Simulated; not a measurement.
In doubt: masses and optical values from hybrid runs of this build are listed as unsure, which bears on the screening that GW takes from such a start.

Rows from a G0W0 calculation on SrHfO3 (Pm-3m) (G0W0 on HSE06, plane waves, PAW; PAW set soft_1; 4×4×4 mesh, 158 empty bands, screening to 100 eV, PAW set soft_1 files), in eV. Spin-orbit coupling is left out.

```csv
row,Σx,Σc,Vxc,Z
A,-9.38,-4.09,-14.17,0.85
B,-25.75,4.13,-21.71,0.79
C,-7.35,-4.11,-12.24,0.86
D,-27.71,4.30,-23.51,0.80
```

Which rows are filled states and which are empty ones, and how can one tell?

Filled: B and D. Empty: A and C. The sign of Σc tells: for a filled state bare exchange, which holds its interaction with itself, lies below Vxc (Σx − Vxc is -4.0 eV or lower here) and screening gives part back as a positive Σc. For an empty state Σx lies above Vxc (+4.8 eV or more) and the Coulomb hole leaves Σc negative.

Measured cost of this study's runs, whether or not they are used above (SrHfO3, 5 atoms, cutoff 420 eV), all on 1 × NVIDIA H100 80GB HBM3 (shared by up to 6 runs) with 3 threads of AMD EPYC 7R13 (Zen 3), shared host:

| run | level | k-mesh | empty bands | screening cutoff | frequencies | wall time |
| --- | --- | --- | --- | --- | --- | --- |
| G0W0 | LDA | 4×4×4 | 290 | 150 eV | contour deformation | 20 s |
| G0W0 | HSE06 | 4×4×4 | 158 | 100 eV | contour deformation | 37 s |
| SCF and optical response | LDA | 6×6×6 | – | – | – | 18 s |
| G0W0 (altered settings) | LDA | 1×1×1 | 73 | 60 eV | contour deformation | 4.4 s |

[Paths, hosts, dates, memory and timing lines, banners, echoed tables and standing remarks are left out of the program output.]

[Logs are printed without paths, hosts, clocks, repeated set-up lines and the standing remarks that a program may print on its own settings, such as how far it seeks lower states.]

[Runs of the session that timed out or met a known fault of the program may be left out.]

[Cells called generated may have been cut or substituted from an entry of the Crystallography Open Database or the Materials Project.]

[Hosts, paths, dates, database ids (printed as entryN), source tags and the programs' standing remarks are cut or masked in the printed files.]
